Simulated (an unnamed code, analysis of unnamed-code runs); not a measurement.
# Charge state 0 of V_S (site 2) in Li9S3N (Pm-3m)

Aim: the structure, spin and electronic states of V_S (site 2) in Li9S3N (Pm-3m) with charge 0. The model is a cell of 208 host atoms with 1 S taken out.

Method: plane-wave PAW DFT, PBEsol; relaxation and single points of a defect supercell, in the unnamed code.

## Step 1: The starting structure

The cell holds 207 atoms: 144 Li, 47 S and 16 N. Its edges and angles: a = 15.428 Å, b = 15.428 Å, c = 15.428 Å, α = 60.0°, β = 60.0°, γ = 60.0°. It derives from Li9S3N (space group Pm-3m). Nearest the centre at fractional (0.250, 0.750, 0.500): Li90 at 2.48 Å, Li69 at 2.48 Å, Li94 at 2.48 Å, Li60 at 2.48 Å, Li61 at 2.48 Å, Li79 at 2.48 Å, Li83 at 2.48 Å, Li56 at 2.48 Å.

Screening for the image-charge correction: ε∞ = 4.54, ε0 = 11.18, from a response run on this crystal (DFPT, PBEsol) at that run's own cell.

The cell's shortest repeat is 15.4 Å.

## Step 2: Relaxing the atoms, PBEsol

Each atom starts 0.03 Å or so off its site in a random direction: a symmetric start keeps its symmetry, and would miss off-centre moves and Jahn–Teller distortions. Forces are taken at the zone centre alone.

Input file q0.relax_smeared/input.yaml:

```yaml
crystal:
  lattice:
    - [0.0, 5.45472802, 5.45472802]
    - [5.45472802, 0.0, 5.45472802]
    - [5.45472802, 5.45472802, 0.0]
  atoms:
    - { symbol: Li, position: [0.10848137, 0.6745559, 0.10848137] }
    - { symbol: Li, position: [0.60848137, 0.1745559, 0.60848137] }
    - { symbol: Li, position: [0.10848137, 0.10848137, 0.10848137] }
    - { symbol: Li, position: [0.60848137, 0.60848137, 0.60848137] }
    - { symbol: Li, position: [0.39151863, 0.39151863, 0.39151863] }
    - { symbol: Li, position: [0.89151863, 0.89151863, 0.89151863] }
    - { symbol: Li, position: [0.39151863, 0.8254441, 0.39151863] }
    - { symbol: Li, position: [0.89151863, 0.3254441, 0.89151863] }
    - { symbol: Li, position: [0.3254441, 0.89151863, 0.89151863] }
    - { symbol: Li, position: [0.8254441, 0.39151863, 0.39151863] }
    - { symbol: Li, position: [0.10848137, 0.10848137, 0.6745559] }
    - { symbol: Li, position: [0.60848137, 0.60848137, 0.1745559] }
    - { symbol: Li, position: [0.25, 0.25, 0.25] }
    - { symbol: Li, position: [0.75, 0.75, 0.75] }
    - { symbol: Li, position: [0.1745559, 0.60848137, 0.60848137] }
    - { symbol: Li, position: [0.6745559, 0.10848137, 0.10848137] }
    - { symbol: Li, position: [0.39151863, 0.39151863, 0.8254441] }
    - { symbol: Li, position: [0.89151863, 0.89151863, 0.3254441] }
    - { symbol: S, position: [0.0, 0.0, 0.5] }
    - { symbol: S, position: [0.5, 0.5, 0.0] }
    - { symbol: S, position: [0.0, 0.5, 0.5] }
    - { symbol: S, position: [0.5, 0.0, 0.0] }
    - { symbol: S, position: [0.0, 0.5, 0.0] }
    - { symbol: S, position: [0.5, 0.0, 0.5] }
    - { symbol: "N", position: [0.0, 0.0, 0.0] }
    - { symbol: "N", position: [0.5, 0.5, 0.5] }
  supercell: [2, 2, 2]
  defects: [{ vacancy: 97 }]
basis:
  ecutwfc: 420
  xc_grid: 2
hamiltonian:
  xc: pbesol
kpoints:
  mp_grid: { grid: [1, 1, 1] }
scf:
  occupations: { method: fermi_dirac, width: 0.01 }
  max_iter: 60
output:
  forces: true
  charged_corrections: { epsilon: 4.54, static_epsilon: 11.18 }
relax:
  f_tol: 0.01
  max_steps: 80
  random_displacement: { amplitude: 0.03, seed: 8 }
checkpoint:
  write: "../q0.relax_smeared.run"
  compress: false
  write_wavefunctions: true
  write_every: 100000
```

On the command line:

```console
dft run input.yaml --threads 4 --pin off --max-ram 15073MiB --backend cpu --events-out ev --progress --plain --runs-dir out
```

Numbers of over 12 decimals in the logs are rounded to 6 here.

What it wrote:

```text
[... repeated set-up lines and file paths are left out, and long positions are rounded to six places ...]
Engine: dft, aarch64-unknown-linux-gnu
Pseudopotentials: kind: paw
Pseudopotential: Li, paw, valence charge 3, recommended cutoff 420 eV (normal), Li.paw
Pseudopotential: S, paw, valence charge 6, recommended cutoff 420 eV (normal), S.paw
Pseudopotential: N, paw, valence charge 5, recommended cutoff 420 eV (normal), N.paw
Functional definition: PBEsol
  exchange = pbesol_x
  correlation = pbesol_c
Crystal: 207 atoms, lattice volume = 2596.805 Å³
Basis set: ecut = 420 eV, 50701 PW (Γ), exchange–correlation on 216×216×216 points (8 copies of the dense FFT grid, shifted against one another)
Bands: 604, of which v1, the nominal top of the filled ones, is band 397 counted from 1 (396 counted from 0)
Symmetry: 1 space group operations
k-points: 1
Non-local potential: Li, projectors of the file, l = 0: 3, l = 1: 2, l = 2: 1
Non-local potential: S, projectors of the file, l = 0: 2, l = 1: 2, l = 2: 2
Non-local potential: N, projectors of the file, l = 0: 2, l = 1: 2, l = 2: 1
PAW form: soft (Blöchl's): semilocal exchange-correlation on the pseudo side does not see the compensation charge
PAW frozen core: S, regenerated for the run's functional, and the local potential with it (the file was generated under x = pbe(κ = 0.804, μ = 0.219515), c = pbe(β = 0.066725))
PAW frozen core: N, regenerated for the run's functional, and the local potential with it (the file was generated under x = pbe(κ = 0.804, μ = 0.219515), c = pbe(β = 0.066725))
PAW one-centre angular grid: Li, 110 points (default); XC on 64 Gauss nodes
PAW one-centre angular grid: S, 110 points (default); XC on 64 Gauss nodes
PAW one-centre angular grid: N, 110 points (default); XC on 64 Gauss nodes
Initial density: superposition of atomic densities (neutral atoms: chi_scale 0, normalization atom), corrected by the library's trained network
Initial wavefunctions: pseudopotential atomic-orbital guess
Functional: x = pbesol(κ = 0.804, μ = 0.123457), c = pbesol(β = 0.046)
SCF iter   1: F=—  HF=-77093.813635 eV  |F-HF|=—  |Δ(HF+E_count)|=         —  Δρ=5.48e-3  dr2=1.11e0  ethr=1.77e-3  ⟨swp⟩=6.0  Hψ=2592  notcnv=0  defer=165
preconditioner: auto → Resta (q_TF=auto, 2.239 Å⁻¹)  ε∞=3.5  [insulator: Δε(μ)=1.479 eV  Ē_g=10.364 eV  σ=0.010 eV  W_gap=1.00  n_scr=530 (ndim 8)  ℏωp=16.4 eV  f_vac=0.000  D(μ)=0.00/eV (n_scr^D=0)  ε∞_Penn≈3.5]
SCF iter   2: F=—  HF=-77093.438369 eV  |F-HF|=—  |Δ(HF+E_count)|=   3.75e-1  Δρ=2.17e-3  dr2=2.15e-1  ethr=1.40e-4  ⟨swp⟩=2.0  Hψ=747  notcnv=0  defer=201
SCF iter   3: F=—  HF=-77093.372952 eV  |F-HF|=—  |Δ(HF+E_count)|=   6.54e-2  Δρ=4.14e-4  dr2=9.69e-3  ethr=2.71e-5  ⟨swp⟩=3.0  Hψ=663  notcnv=0  defer=201
SCF iter   4: F=—  HF=-77093.370412 eV  |F-HF|=—  |Δ(HF+E_count)|=   2.54e-3  Δρ=8.46e-5  dr2=5.44e-4  ethr=1.22e-6  ⟨swp⟩=2.0  Hψ=599  notcnv=0  defer=201
SCF iter   5: F=—  HF=-77093.370616 eV  |F-HF|=—  |Δ(HF+E_count)|=   2.04e-4  Δρ=2.26e-5  dr2=2.66e-5  ethr=6.85e-8  ⟨swp⟩=2.0  Hψ=794  notcnv=0  defer=201
SCF iter   6: F=-77093.370612 eV  HF=-77093.370613 eV  |F-HF|=1.46e-6  |Δ(HF+E_count)|=   2.72e-6  Δρ=6.64e-6  dr2=2.26e-6  ethr=3.15e-10  ⟨swp⟩=4.0  Hψ=1495  notcnv=0
SCF 1 converged in 6 iterations: F = -77093.370612 eV  dr2 = 2.26e-6
  greatest PAW one-centre occupation: 1.000 electrons in one spin orbital (limit 2), on the Li atom at site 163 (counted from 0), in its partial waves of l = 0
relax step   1: F+E_penalty+E_count = -77093.37061172 eV  Δ(F+E_penalty+E_count) = +0.000e0 eV  max|allowed force component| = 2.809e-1 eV/Å  Δτ_max = 0.0000 Å  (6 SCF iters, dr2 threshold 2.50e-6 eV, accepted)
[... the SCF cycles and remarks between the steps are left out from here to the last step ...]
relax step   2: F+E_penalty+E_count = -77093.71845066 eV  Δ(F+E_penalty+E_count) = -3.478e-1 eV  max|allowed force component| = 1.785e-1 eV/Å  Δτ_max = 0.0927 Å  (6 SCF iters, dr2 threshold 4.93e-6 eV, accepted)
relax step   3: F+E_penalty+E_count = -77093.80908911 eV  Δ(F+E_penalty+E_count) = -9.064e-2 eV  max|allowed force component| = 8.460e-3 eV/Å  Δτ_max = 0.0640 Å  (6 SCF iters, dr2 threshold 1.99e-6 eV, accepted)
iter 1 solved again at ethr=1.48e-11 eV; its pass at ethr=3.10e-3 eV (dr2=1.18e-7 eV) is discarded
SCF iter   1: F=—  HF=-77093.808694 eV  |F-HF|=—  |Δ(HF+E_count)|=         —  Δρ=1.89e-6  dr2=1.19e-7  ethr=1.48e-11  ⟨swp⟩=1.0  Hψ=1673  notcnv=0  defer=200
SCF iter   2: F=—  HF=-77093.809089 eV  |F-HF|=—  |Δ(HF+E_count)|=   3.95e-4  Δρ=1.04e-6  dr2=3.74e-8  ethr=1.26e-11  ⟨swp⟩=2.0  Hψ=1550  notcnv=0
iter 3 did not close the SCF: its close was put off for the readings that it lacked (scf_convergence_deferred on its scf_iter line)
SCF iter   3: F=-77093.809089 eV  HF=-77093.809089 eV  |F-HF|=3.78e-10  |Δ(HF+E_count)|=   2.49e-9  Δρ=5.63e-7  dr2=1.24e-8  ethr=4.71e-12  ⟨swp⟩=3.0  Hψ=657  notcnv=0  defer=200
iter 4 did not close the SCF: its close was put off for the readings that it lacked (scf_convergence_deferred on its scf_iter line)
SCF iter   4: F=-77093.809089 eV  HF=-77093.809089 eV  |F-HF|=2.91e-10  |Δ(HF+E_count)|=   2.68e-9  Δρ=1.32e-7  dr2=6.86e-10  ethr=1.56e-12  ⟨swp⟩=2.0  Hψ=655  notcnv=0  defer=200
iter 5 did not close the SCF: its close was put off for the readings that it lacked (scf_convergence_deferred on its scf_iter line)
SCF iter   5: F=-77093.809089 eV  HF=-77093.809089 eV  |F-HF|=4.37e-11  |Δ(HF+E_count)|=  7.28e-11  Δρ=8.46e-8  dr2=1.68e-10  ethr=1.00e-12  ⟨swp⟩=1.0  Hψ=404  notcnv=0  defer=200
iter 6 did not close the SCF: its close was put off for the readings that it lacked (scf_convergence_deferred on its scf_iter line)
SCF iter   6: F=-77093.809089 eV  HF=-77093.809089 eV  |F-HF|=0.00e0  |Δ(HF+E_count)|=  2.91e-11  Δρ=2.97e-8  dr2=2.33e-11  ethr=1.00e-12  ⟨swp⟩=1.0  Hψ=404  notcnv=0  defer=200
SCF iter   7: F=-77093.809089 eV  HF=-77093.809089 eV  |F-HF|=0.00e0  |Δ(HF+E_count)|=  1.46e-11  Δρ=9.50e-9  dr2=2.72e-12  ethr=1.00e-12  ⟨swp⟩=1.0  Hψ=1012  notcnv=0
SCF 4 converged in 7 iterations: F = -77093.809089 eV  dr2 = 2.72e-12
relax step   4: F+E_penalty+E_count = -77093.80908913 eV  Δ(F+E_penalty+E_count) = -2.494e-8 eV  max|allowed force component| = 8.461e-3 eV/Å  Δτ_max = 0.0000 Å  (7 SCF iters, accepted)
NSCF: frozen V_eff on 1 k-points
the band table was solved once a step of the walk had ended and its energy, with any forces and stress, was formed, with the checks that follow a solve (2502 applications of the Hamiltonian). They found nothing against the state; [...]
SCF converged after 7 iterations
Free energy (F): -77093.809089 eV
Harris-Foulkes:  -77093.809089 eV  (|F-HF|=0.00e0)
Internal energy: -77093.809089 eV  (E = F + TS)
E sigma→0 (E₀):  -77093.809089 eV
Fermi energy:    5.390471 eV
--- Per-component energies (eV) ---
  E_band       = -11934.842750
  E_kinetic    = 10401.523629
  E_local      = -25707.721520  (includes V_loc(G=0)·N_el)
  E_nonlocal   = -2699.850317
  E_hartree    = 7868.593357
  E_xc         = -7103.643533
  E_vxc        = -7446.317014  (∫ρ·V_xc dr)
  E_paw        = -32237.332849  (= ΣΔE_a)
  E_vpaw       = -2219.668412  (= ΣTr[D̂ρ^β])
  E_aug_tail   = 0.004126  (compensation charges beyond the density's cutoff)
  E_ewald      = -27618.743181
  E_core_change = 3.361198  (= ΣΔE_core)
  E_smearing   = -0.000000  (= −TS)
  E_closure    = 0.000000  (closes the sum)
  Σ components = -77093.809089   (vs F -77093.809089, Δ=0.00e0)
--- Forces (eV/Å), atoms counted from 1 ---
  atom   1  Li    -0.00304897    -0.00016008    -0.00121739
  atom   2  Li     0.00035870    -0.00113540     0.00117573
  [... 53 atoms left out ...]
  atom  56  Li    -0.00168510    -0.00651407    -0.00044948
  [... 3 atoms left out ...]
  atom  60  Li    -0.00309610     0.00644072    -0.00063604
  atom  61  Li     0.00080229    -0.00462746     0.00123611
  [... 4 atoms left out ...]
  atom  66  Li    -0.00138867    -0.00098805    -0.00015588
  [... 2 atoms left out ...]
  atom  69  Li    -0.00394640    -0.00504577    -0.00118820
  [... 9 atoms left out ...]
  atom  79  Li     0.00442811    -0.00000684     0.00036466
  [... 3 atoms left out ...]
  atom  83  Li     0.00467025     0.00184916     0.00233793
  [... 6 atoms left out ...]
  atom  90  Li     0.00364559    -0.00046044    -0.00253126
  atom  91  Li     0.00090235     0.00078756    -0.00598552
  [... 2 atoms left out ...]
  atom  94  Li    -0.00511457     0.00436880    -0.00272154
  [... 113 atoms left out ...]
  max |Σ_I F_I| component: 2.80e-7 eV/Å
--- Band table (eV) ---
  k-point 0: bands = ["-41.6503", "-41.6493", "-41.6393", "-41.6377", [... 596 left out ...] "11.3073", "11.5292", "11.5513", "11.5522"]
--- Relaxed structure (4 steps of the walk, 4 accepted, 0 SCFs on fresh bases) ---
  F+E_penalty+E_count = -77093.80908913 eV   max|allowed force component| = 8.461e-3 eV/Å
  atoms:
    - { symbol: Li, position: [0.054448, 0.337139, 0.054274] }
    - { symbol: Li, position: [0.303997, 0.088580, 0.303653] }
    [... 53 atoms left out ...]
    - { symbol: Li, position: [0.305169, 0.804897, 0.304986] }
    [... 3 atoms left out ...]
    - { symbol: Li, position: [0.445318, 0.665112, 0.444606] }
    - { symbol: Li, position: [0.165147, 0.944939, 0.445061] }
    [... 4 atoms left out ...]
    - { symbol: Li, position: [0.380855, 0.880898, 0.369161] }
    [... 2 atoms left out ...]
    - { symbol: Li, position: [0.194982, 0.694836, 0.414778] }
    [... 9 atoms left out ...]
    - { symbol: Li, position: [0.054774, 0.835036, 0.554820] }
    [... 3 atoms left out ...]
    - { symbol: Li, position: [0.195135, 0.694975, 0.694847] }
    [... 6 atoms left out ...]
    - { symbol: Li, position: [0.305495, 0.805049, 0.584950] }
    - { symbol: Li, position: [0.119469, 0.619353, 0.630395] }
    [... 2 atoms left out ...]
    - { symbol: Li, position: [0.335093, 0.555087, 0.554826] }
    [... 113 atoms left out ...]
```

Wall time 3.3 min (4 threads of Arm Neoverse V1, shared host); peak memory 4.5 GiB; 13 min of CPU time.

Step by step:

| step | energy less that of the first step (eV) | largest force component (eV/Å) |
| --- | --- | --- |
| 1 | 0.0000 | 0.2809 |
| 2 | -0.3478 | 0.1785 |
| 3 | -0.4385 | 0.0085 |
| 4 | -0.4385 | 0.0085 |

The atoms that moved most (Å, from the sites as typed, ahead of the random displacement, the mean shift of all atoms taken out):

| atom | dx | dy | dz | length |
| --- | --- | --- | --- | --- |
| Li66 | 0.003 | 0.001 | 0.127 | 0.127 |
| Li91 | 0.000 | -0.001 | -0.123 | 0.123 |
| Li60 | 0.016 | -0.017 | 0.020 | 0.031 |
| Li56 | 0.018 | 0.019 | 0.016 | 0.030 |
| Li94 | 0.018 | -0.017 | -0.016 | 0.029 |
| Li61 | -0.014 | 0.019 | 0.016 | 0.029 |
| Li69 | 0.015 | 0.014 | -0.020 | 0.029 |
| Li79 | -0.016 | 0.013 | -0.020 | 0.028 |

The largest force component ends at 0.0085 eV/Å, within the tolerance of 0.01 eV/Å. The energy fell by 0.44 eV, counted from the randomly displaced start.

Neighbours of the ideal centre at the end:

| atom | distance (Å) |
| --- | --- |
| Li83 | 2.469 |
| Li61 | 2.470 |
| Li94 | 2.470 |
| Li56 | 2.471 |
| Li79 | 2.474 |
| Li60 | 2.475 |
| Li69 | 2.476 |
| Li90 | 2.477 |

(Continued in part 2 of 2.)

[Logs are printed without paths, hosts, clocks, repeated set-up lines and the standing remarks that a program may print on its own settings, such as how far it seeks lower states.]

[Hosts, paths, dates, database ids (printed as entryN), source tags and the programs' standing remarks are cut or masked in the printed files.]

[A defect's name tells the site on which it was built; relaxed atoms can leave that site.]

[For some hosts the program warned that the k-mesh of the response run may be too coarse for force constants and the static dielectric constant; such warnings are not shown here.]
